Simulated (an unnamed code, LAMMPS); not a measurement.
# Li+ triflate in propylene carbonate and dimethoxyethane at 290 K (166 atoms): cost and accuracy of settings

One fixed geometry of Li+ triflate in propylene carbonate and dimethoxyethane at 290 K (166 atoms) is solved on a ladder of settings. A setting counts as converged where the r.m.s. difference of forces stays under 1 % of the r.m.s. force.

Calculated with the unnamed code; Kohn-Sham DFT, PBE+D4, PAW (set soft_2), plane waves.

## 1. Set-up

The cell holds 166 atoms: 42 C, 30 O, 84 H, 2 S, 6 F and 2 Li. Cell: a = 12.204 Å, b = 12.204 Å, c = 12.204 Å, α = 90.0°, β = 90.0°, γ = 90.0°. 4 propylene carbonate, 6 dimethoxyethane, 2 Li+, 2 triflate placed at random, at 1.15 g/cm³; overlaps pushed apart, then 10 ps at 550 K with Joung-Cheatham ions (J. Phys. Chem. B 112, 9020 (2008)); MMFF94 bonds, angles, torsions, charges and radii (Halgren, J. Comput. Chem. 17, 490 (1996)) in harmonic and 12-6 forms; charges of ions scaled by 0.8. Snapshot after 30 ps at 290 K and fixed volume.

What the set-up can't give: The network of contacts between molecules at the start is that of the classical potential that made the cell, and needn't be the one that DFT or experiment would give. The density was typed from a rule of thumb and may lie off the real one at this temperature. Sampling is at Γ alone, for a cell whose shortest periodic width is 12 Å.

## 2. How the cell was made

A classical potential makes the cell.

This step: classical MD, Joung-Cheatham ions (J. Phys. Chem. B 112, 9020 (2008)); MMFF94 bonds, angles, torsions, charges and radii (Halgren, J. Comput. Chem. 17, 490 (1996)) in harmonic and 12-6 forms; charges of ions scaled by 0.8 (LAMMPS 22 Jul 2025 - Update 4).

Input file in.lmp:

```
# Li+ triflate in propylene carbonate and dimethoxyethane
units real
atom_style full
boundary p p p
bond_style harmonic
angle_style harmonic
dihedral_style opls
improper_style harmonic
special_bonds lj 0 0 0.5 coul 0 0 0.75
read_data data.lmp
neigh_modify delay 0 every 1 check yes one 4000
comm_modify cutoff 12.0
timestep 0.5
thermo_style custom step time temp pe press density
thermo_modify norm yes
# push overlapping molecules apart
pair_style soft 2.6
pair_coeff * * 0.0
variable a equal ramp(1,60)
fix ad all adapt 1 pair soft a * * v_a
velocity all create 550 849355 mom yes dist gaussian
fix lim all nve/limit 0.03
fix lan all langevin 550 550 50 849356 zero yes
thermo 1000
run 3000 post no
unfix ad
pair_style lj/cut/coul/long 9.0
pair_modify mix arithmetic tail yes
pair_coeff 1 1 0.0678 3.3680   # C
pair_coeff 2 2 0.0763 3.0430   # O
pair_coeff 3 3 0.0216 2.5400   # H
pair_coeff 4 4 0.0678 3.4070   # C
pair_coeff 5 5 0.0763 2.9870   # O
pair_coeff 6 6 0.0763 3.0960   # O
# [... 21 lines left out ...]
compute msd all msd com yes
thermo 7500
fix md all nvt temp 290 290 100
run 30000 post no
print "== T290: mean square displacement over the hold $(c_msd[4]:%.2f) A^2"
unfix md
uncompute msd
write_dump all custom T290.dump id type xs ys zs modify sort id
```

On the command line:

```
lmp -in in.lmp -log none -nocite
```

Numbers of over 12 decimals in the logs are rounded to 6 here.

The program printed:

```text
LAMMPS (22 Jul 2025 - Update 4)
Reading data file ...
  orthogonal box = (0 0 0) to (12.20435 12.20435 12.20435)
  166 atoms
  orthogonal box = (0 0 0) to (12.20435 12.20435 12.20435)
  156 bonds
  272 angles
  256 dihedrals
  4 impropers
WARNING: Bond/angle/dihedral extent > half of periodic box length
   Step          Time           Temp          PotEng         Press         Density
         0   0              550            0.94292242    -1943.1311      1.1520006
      1000   500            469.7791       2.1749609      18472.031      1.1520006
      2000   1000           536.73965      2.0427085      19901.657      1.1520006
      3000   1500           493.49784      1.9687153      15020.026      1.1520006
3000 steps with 166 atoms
PPPM initialization ...
WARNING: System is not charge neutral, net charge = -0.00016
  G vector (1/distance) = 0.3053724
  grid = 8 8 8
  estimated relative force accuracy = 1.8263587e-05
   Step          Time           Temp          PotEng         Press         Density
      3000   1500           493.49784      2.1939057     -2960.7702      1.1520006
      3100   1550           493.49784      0.24831455     6298.4016      1.1520006
      3200   1600           493.49784      0.0051318003   3938.986       1.1520006
[... 10 lines left out ...]
   Step          Time           Temp          PotEng         Press         Density
         0   0              550           -0.068111147    4802.1748      1.1520006
      1000   500            441.54373      1.303004       8592.4133      1.1520006
      2000   1000           471.79795      1.3083656      5412.4888      1.1520006
WARNING: Bond/angle/dihedral extent > half of periodic box length
2000 steps with 166 atoms
WARNING: Bond/angle/dihedral extent > half of periodic box length
   Step          Time           Temp          PotEng         Press         Density
      2000   1000           471.79795      1.3083656      5412.4888      1.1520006
[... 5 lines left out ...]
10000 steps with 166 atoms
   Step          Time           Temp          PotEng         Press         Density
[... 4 lines left out ...]
5000 steps with 166 atoms
   Step          Time           Temp          PotEng         Press         Density
[... 2 lines left out ...]
     30000   29000          304.11342      0.38461499     7983.0084      1.1520006
     37500   36500          285.35015      0.42296159    -2884.2071      1.1520006
     45000   44000          285.63824      0.48091756     3916.087       1.1520006
     47000   46000          268.37538      0.38736597    -3387.9179      1.1520006
30000 steps with 166 atoms
== T290: mean square displacement over the hold 8.78 A^2
```

The input also reads data.lmp (atoms, bonds and types; not printed here).

## 3. Plane-wave single point

The first run fixes the reference, at a cutoff of 420 eV.

Input file input.yaml:

```yaml
crystal:
  lattice:
    - [12.20435, 0.0, 0.0]
    - [0.0, 12.20435, 0.0]
    - [0.0, 0.0, 12.20435]
  atoms:
    - { symbol: C, position: [0.42602, 0.88567, 0.5498] }
    - { symbol: O, position: [0.53808, 0.86346, 0.56133] }
    - { symbol: C, position: [0.55169, 0.76407, 0.62467] }
    - { symbol: C, position: [0.65893, 0.71297, 0.59016] }
    - { symbol: O, position: [0.74035, 0.78543, 0.62428] }
    - { symbol: C, position: [0.84601, 0.73632, 0.61582] }
    - { symbol: H, position: [0.38311, 0.89053, 0.62426] }
    - { symbol: H, position: [0.3875, 0.82302, 0.49585] }
    - { symbol: H, position: [0.42279, 0.96728, 0.5133] }
    - { symbol: H, position: [0.48518, 0.6989, 0.60848] }
    - { symbol: H, position: [0.54807, 0.77787, 0.71172] }
    - { symbol: H, position: [0.66708, 0.70081, 0.50458] }
    - { symbol: H, position: [0.67445, 0.6344, 0.62963] }
    - { symbol: H, position: [0.87526, 0.75088, 0.53425] }
    - { symbol: H, position: [0.83513, 0.65484, 0.63438] }
    - { symbol: H, position: [0.90034, 0.77786, 0.67354] }
    - { symbol: C, position: [0.83932, 0.9448, 0.32077] }
    - { symbol: O, position: [0.81017, 0.9404, 0.43678] }
    - { symbol: C, position: [0.85325, 0.04031, 0.48888] }
    - { symbol: C, position: [0.80155, 0.06329, 0.59759] }
    - { symbol: O, position: [0.68654, 0.04241, 0.59765] }
    - { symbol: C, position: [0.63725, 0.09141, 0.69169] }
    - { symbol: H, position: [0.80084, 0.01383, 0.27674] }
    - { symbol: H, position: [0.81688, 0.86492, 0.28175] }
    - { symbol: H, position: [0.92679, 0.95072, 0.31914] }
    - { symbol: H, position: [0.84144, 0.1172, 0.43751] }
    - { symbol: H, position: [0.94306, 0.03869, 0.50113] }
    - { symbol: H, position: [0.81145, 0.14828, 0.61929] }
    - { symbol: H, position: [0.83458, 0.00828, 0.66261] }
    - { symbol: H, position: [0.66934, 0.05245, 0.76126] }
    - { symbol: H, position: [0.55137, 0.07138, 0.69588] }
    - { symbol: H, position: [0.63966, 0.1769, 0.69452] }
    [... 128 atom lines left out ...]
    - { symbol: C, position: [0.77554, 0.38286, 0.24629] }
    - { symbol: F, position: [0.76315, 0.47677, 0.18401] }
    - { symbol: F, position: [0.68022, 0.32513, 0.24824] }
    - { symbol: F, position: [0.84742, 0.32063, 0.18696] }
    - { symbol: Li, position: [0.34093, 0.39329, 0.63705] }
    - { symbol: Li, position: [0.69089, 0.9017, 0.5165] }
kpoints:
  mp_grid: { grid: [1, 1, 1] }
hamiltonian:
  xc: pbe
  dispersion: d4
scf:
  occupations: { method: fixed }
output:
  forces: true
  stress: true
  populations: true
  dos:
    method: { smearing: { sigma: 0.08 } }
    de: 0.1
    projected: { site_lists: { C: [C], F: [F], H: [H], Li: [Li], O: [O] } }
  eigenvalues: true
  write_density: true
  write_potential: true
  volumetric_format: npy
```

On the command line:

```
dft run input.yaml --threads 8 --pin off --max-ram 15872MiB --backend cpu --events-out ev --progress --plain --runs-dir out
```

The program printed:

```text
Engine: dft, x86_64-unknown-linux-gnu
Pseudopotentials: kind: paw
Pseudopotential: C, paw, valence charge 4, recommended cutoff 420 eV (normal), C.paw
Pseudopotential: O, paw, valence charge 6, recommended cutoff 420 eV (normal), O.paw
Pseudopotential: H, paw, valence charge 1, recommended cutoff 420 eV (normal), H.paw
Pseudopotential: S, paw, valence charge 6, recommended cutoff 420 eV (normal), S.paw
Pseudopotential: F, paw, valence charge 7, recommended cutoff 420 eV (normal), F.paw
Pseudopotential: Li, paw, valence charge 3, recommended cutoff 420 eV (normal), Li.paw
Functional definition: PBE
  parameter kappa = 0.804
  parameter beta = 0.066725
  exchange = pbe_x(kappa = kappa, mu = beta*pi^2/3)
  correlation = pbe_c(beta = beta)
Crystal: 166 atoms, lattice volume = 1817.791 Å³
Basis set: ecut = 420 eV, 35513 PW (Γ), exchange–correlation on 180×180×180 points (8 copies of the dense FFT grid, shifted against one another)
Bands: 412, of which v1, the nominal top of the filled ones, is band 246 counted from 1 (245 counted from 0)
Symmetry: 1 space group operations
Space group: P1 (ITA 1), of the structure as read, at distance tolerance 1.2e-4 Å
k-points: 1
Non-local potential: C, projectors of the file, l = 0: 2, l = 1: 2, l = 2: 1
Non-local potential: O, projectors of the file, l = 0: 2, l = 1: 2, l = 2: 1
Non-local potential: H, projectors of the file, l = 0: 2, l = 1: 1
Non-local potential: S, projectors of the file, l = 0: 2, l = 1: 2, l = 2: 2
Non-local potential: F, projectors of the file, l = 0: 2, l = 1: 2, l = 2: 1
Non-local potential: Li, projectors of the file, l = 0: 3, l = 1: 2, l = 2: 1
PAW form: soft (Blöchl's): semilocal exchange-correlation on the pseudo side does not see the compensation charge
PAW one-centre angular grid: C, 110 points (default); XC on 64 Gauss nodes
PAW one-centre angular grid: O, 110 points (default); XC on 64 Gauss nodes
PAW one-centre angular grid: H, 110 points (default); XC on 64 Gauss nodes
PAW one-centre angular grid: S, 110 points (default); XC on 64 Gauss nodes
PAW one-centre angular grid: F, 110 points (default); XC on 64 Gauss nodes
PAW one-centre angular grid: Li, 110 points (default); XC on 64 Gauss nodes
Initial density: superposition of atomic densities (neutral atoms: chi_scale 0, normalization atom), corrected by the library's trained network
Initial wavefunctions: pseudopotential atomic-orbital guess
Functional: x = pbe(κ = 0.804, μ = 0.219515), c = pbe(β = 0.066725)
SCF iter   1: F=—  HF=-35954.808302 eV  |F-HF|=—  |Δ(HF+E_count)|=         —  Δρ=5.43e-3  dr2=6.66e-1  ethr=1.77e-3  ⟨swp⟩=4.0  Hψ=1534  notcnv=0  defer=164
preconditioner: auto → Resta (q_TF=auto, 2.194 Å⁻¹)  ε∞=2.4  [insulator: Δε(μ)=4.415 eV  Ē_g=16.032 eV  n_scr=340 (ndim 8)  ℏωp=18.8 eV  f_vac=0.279  ε∞_Penn≈2.4]
SCF iter   2: F=—  HF=-35954.662631 eV  |F-HF|=—  |Δ(HF+E_count)|=   1.46e-1  Δρ=2.94e-3  dr2=1.39e-1  ethr=1.35e-4  ⟨swp⟩=2.0  Hψ=527  notcnv=0  defer=164
SCF iter   3: F=—  HF=-35954.663557 eV  |F-HF|=—  |Δ(HF+E_count)|=   9.26e-4  Δρ=1.41e-3  dr2=4.50e-2  ethr=2.82e-5  ⟨swp⟩=2.0  Hψ=487  notcnv=0  defer=164
SCF iter   4: F=—  HF=-35954.659499 eV  |F-HF|=—  |Δ(HF+E_count)|=   4.06e-3  Δρ=5.21e-4  dr2=6.36e-3  ethr=9.14e-6  ⟨swp⟩=2.0  Hψ=490  notcnv=0  defer=164
SCF iter   5: F=—  HF=-35954.659081 eV  |F-HF|=—  |Δ(HF+E_count)|=   4.17e-4  Δρ=2.79e-4  dr2=1.52e-3  ethr=1.29e-6  ⟨swp⟩=3.0  Hψ=491  notcnv=0  defer=164
SCF iter   6: F=—  HF=-35954.658862 eV  |F-HF|=—  |Δ(HF+E_count)|=   2.19e-4  Δρ=1.04e-4  dr2=1.88e-4  ethr=3.08e-7  ⟨swp⟩=2.0  Hψ=712  notcnv=0  defer=164
SCF iter   7: F=—  HF=-35954.658832 eV  |F-HF|=—  |Δ(HF+E_count)|=   2.98e-5  Δρ=3.41e-5  dr2=2.12e-5  ethr=3.82e-8  ⟨swp⟩=2.0  Hψ=490  notcnv=0  defer=163
SCF iter   8: F=—  HF=-35954.661820 eV  |F-HF|=—  |Δ(HF+E_count)|=   2.99e-3  Δρ=1.97e-5  dr2=6.42e-6  ethr=4.30e-9  ⟨swp⟩=2.0  Hψ=488  notcnv=0  defer=162
SCF iter   9: F=—  HF=-35954.661819 eV  |F-HF|=—  |Δ(HF+E_count)|=   1.50e-6  Δρ=5.84e-6  dr2=6.54e-7  ethr=1.31e-9  ⟨swp⟩=2.0  Hψ=487  notcnv=0  defer=163
SCF iter  10: F=—  HF=-35954.661818 eV  |F-HF|=—  |Δ(HF+E_count)|=   1.24e-7  Δρ=2.42e-6  dr2=1.24e-7  ethr=1.33e-10  ⟨swp⟩=2.0  Hψ=478  notcnv=0  defer=163
SCF iter  11: F=-35954.661818 eV  HF=-35954.661818 eV  |F-HF|=3.43e-8  |Δ(HF+E_count)|=   2.87e-8  Δρ=1.56e-6  dr2=4.16e-8  ethr=2.03e-11  ⟨swp⟩=22.0  Hψ=4069  notcnv=0
SCF 1 converged in 11 iterations: F = -35954.661818 eV  dr2 = 4.16e-8
  greatest PAW one-centre occupation: 1.000 electrons in one spin orbital (limit 2), on the Li atom at site 165 (counted from 0), in its partial waves of l = 0
WARN: The input density's exchange-correlation potential varies sharply where the density is thin. Do not read a vacuum level from v_tot or v_xc, or from such a field of the output density. On a cell that repeats whose density bears no net charge and no dipole along the vacuum's axis use v_es (v_loc + v_h of the components); [...]
SCF converged after 11 iterations
Free energy (F): -35954.661818 eV
Harris-Foulkes:  -35954.661818 eV  (|F-HF|=3.43e-8)
Internal energy: -35954.661818 eV  (E = F + TS)
E sigma→0 (E₀):  -35954.661818 eV
Fermi energy:    -0.419721 eV
--- Per-component energies (eV) ---
  E_band       = -4399.445652
  E_kinetic    = 11780.466689
  E_local      = -44857.467594  (includes V_loc(G=0)·N_el)
  E_nonlocal   = 3149.680542
  E_hartree    = 17239.907847
  E_xc         = -5669.940894
  E_vxc        = -7097.061995  (∫ρ·V_xc dr)
  E_paw        = -11413.201026  (= ΣΔE_a)
  E_vpaw       = -1854.848779  (= ΣTr[D̂ρ^β])
  E_aug_tail   = -0.030319  (compensation charges beyond the density's cutoff)
  E_ewald      = -6176.429919
  E_disp       = -7.647145  (pairwise vdW)
  E_smearing   = -0.000000  (= −TS)
  E_closure    = -0.000000  (closes the sum)
  Σ components = -35954.661818   (vs F -35954.661818, Δ=0.00e0)
--- Forces (eV/Å), atoms counted from 1 ---
  atom   1  C      0.39794473     0.29497984    -2.17403008
  atom   2  O     -0.06845539    -1.28177878     1.65834305
  atom   3  C     -0.67472863    -1.57476277    -1.48512841
  atom   4  C     -0.64885982    -0.01629666     1.39974285
  atom   5  O      0.79237203     1.25613372     0.55422760
  atom   6  C     -0.06218362     2.80094563     0.12708961
  atom   7  H     -0.71023405    -0.12537115     1.70698457
  atom   8  H      0.00844737     0.41358385     0.20143249
  atom   9  H     -0.28706881     0.07742699    -0.35931561
  atom  10  H      0.64015846     1.18821938    -0.06759379
  atom  11  H      0.08894595     0.33747675     0.69137695
  atom  12  H     -0.31273695    -0.34908374    -1.58266199
  atom  13  H     -0.40241026    -0.50523921     0.26223917
  atom  14  H      0.55311689    -0.30755647    -0.91163177
[...]
atom 165  Li     0.11478100    -0.29327972    -0.17838442
  atom 166  Li    -0.89822913    -0.00872283     0.03692605
  max |Σ_I F_I| component: 8.90e-5 eV/Å
--- Stress (GPa, compression-positive) ---
        2.189303      -0.138848      -0.252634
       -0.138848       0.717372       0.047738
       -0.252634       0.047737       1.034215
  P = ⅓ Tr σ = 1.3136 GPa (13.136 kbar)
--- Band table (eV) ---
  k-point 0: bands = ["-43.7295", "-43.5886", "-27.9086", "-27.5534", [... 396 levels ...], "10.7998", "10.8793", "10.8879", "10.9639", "10.9809", "11.0348", "11.0472", "11.0954", "11.1114", "11.1676", "11.2052", "11.2259"]
--- Löwdin populations: 166 sites ---
  site symbol       q [e]
     0      C      4.2272
     1      O      6.3438
     2      C      4.0648
[...]
165     Li      2.2431
  spilling = 0.013873 (of n_electrons = 492.000000)
```

Elapsed: 9.7 s, on 8 threads of Intel Xeon Platinum 8559C (Emerald Rapids), shared host; peak memory 2.6 GiB.

The program notes that the exchange-correlation potential is rough where the density is thin.

Numbers from this run:

| Quantity | Value |
| --- | --- |
| free energy | -35954.6618 eV |
| free energy per atom | -216.5943 eV/atom |
| SCF cycles | 11 |
| pressure | 1.314 GPa |
| r.m.s. force component | 0.9286 eV/Å |
| longest force | 5.192 eV/Å |
| Fermi energy | -0.4197 eV |
| gap (highest filled to lowest empty level) | 4.157 eV |
| spilling of the projection | 0.01387 |

The r.m.s. force component of 0.93 eV/Å and the pressure of 1.3 GPa set the scale for the differences below.

## 4. Functional PBEsol+D4

PBEsol restores the gradient expansion of exchange for slowly varying densities and usually gives shorter bonds in solids than PBE. Besides, the parameters of the dispersion term change with the functional.

This step: Kohn-Sham DFT, PBEsol+D4, PAW (set soft_2), plane waves (unnamed code).

input.yaml, the sections that differ from step 3:

```yaml
hamiltonian:
  xc: pbesol
  dispersion: d4
output:
  forces: true
  stress: true
  populations: intrinsic
  dos:
    method: { smearing: { sigma: 0.08 } }
    de: 0.1
    projected: { site_lists: { C: [C], F: [F], H: [H], Li: [Li], O: [O] } }
  eigenvalues: true
# crystal, kpoints, scf: as in step 3
```

The program printed:

```text
[...]
Crystal: 166 atoms, lattice volume = 1817.791 Å³
Basis set: ecut = 420 eV, 35513 PW (Γ), exchange–correlation on 180×180×180 points (8 copies of the dense FFT grid, shifted against one another)
Bands: 412, of which v1, the nominal top of the filled ones, is band 246 counted from 1 (245 counted from 0)
Symmetry: 1 space group operations
[...]
k-points: 1
[...]
SCF iter   1: F=—  HF=-35471.251518 eV  |F-HF|=—  |Δ(HF+E_count)|=         —  Δρ=7.25e-3  dr2=8.72e-1  ethr=1.77e-3  ⟨swp⟩=4.0  Hψ=1534  notcnv=0  defer=164
[...]
SCF iter  10: F=—  HF=-35471.076852 eV  |F-HF|=—  |Δ(HF+E_count)|=   5.10e-8  Δρ=2.77e-6  dr2=1.58e-7  ethr=1.69e-10  ⟨swp⟩=2.0  Hψ=487  notcnv=0  defer=163
SCF iter  11: F=-35471.076852 eV  HF=-35471.076852 eV  |F-HF|=3.26e-8  |Δ(HF+E_count)|=   1.07e-9  Δρ=1.66e-6  dr2=4.84e-8  ethr=2.03e-11  ⟨swp⟩=17.0  Hψ=2910  notcnv=0
SCF 1 converged in 11 iterations: F = -35471.076852 eV  dr2 = 4.84e-8
[...]
SCF converged after 11 iterations
Free energy (F): -35471.076852 eV
[...]
Internal energy: -35471.076852 eV  (E = F + TS)
E sigma→0 (E₀):  -35471.076852 eV
Fermi energy:    -0.402331 eV
[...]
Σ components = -35471.076852   (vs F -35471.076852, Δ=0.00e0)
--- Forces (eV/Å), atoms counted from 1 ---
  atom   1  C      0.78604025     0.17317469    -2.13905511
  atom   2  O     -0.19573786    -1.42646758     1.70076929
  atom   3  C     -0.48716231    -1.33104747    -1.78564390
  atom   4  C     -0.61904243     0.37293447     1.58579971
[...]
atom 166  Li    -0.88775842    -0.01234287     0.03508565
  max |Σ_I F_I| component: 1.08e-4 eV/Å
--- Stress (GPa, compression-positive) ---
        1.392287      -0.179995      -0.208473
       -0.179995      -0.067335       0.085163
       -0.208473       0.085163       0.305273
  P = ⅓ Tr σ = 0.5434 GPa (5.434 kbar)
--- Band table (eV) ---
[...]
--- intrinsic populations: 166 sites ---
  site symbol       q [e]
     0      C      4.3162
     1      O      6.3876
     2      C      4.1391
[...]
165     Li      2.2504
  spilling = 0.000000 (of n_electrons = 492.000000)
```

It took 9.2 s on 8 threads; peak memory 2.6 GiB.

Forces differ from the reference by 149 meV/Å r.m.s., 16 % of their size; the pressure by -0.77 GPa and the gap by -0.066 eV.

(Part 1 of 4 ends here.)

[Logs are printed without paths, hosts, clocks, repeated set-up lines and the standing remarks that a program may print on its own settings, such as how far it seeks lower states.]

[Hosts, paths, dates, database ids (printed as entryN), source tags and the programs' standing remarks are cut or masked in the printed files.]

[The MMFF94 radii named for the starting cell were scaled by 0.96; in molecules described by MMFF94, hydrogen bound to N, O or S took a small fixed 12-6 site in their place.]
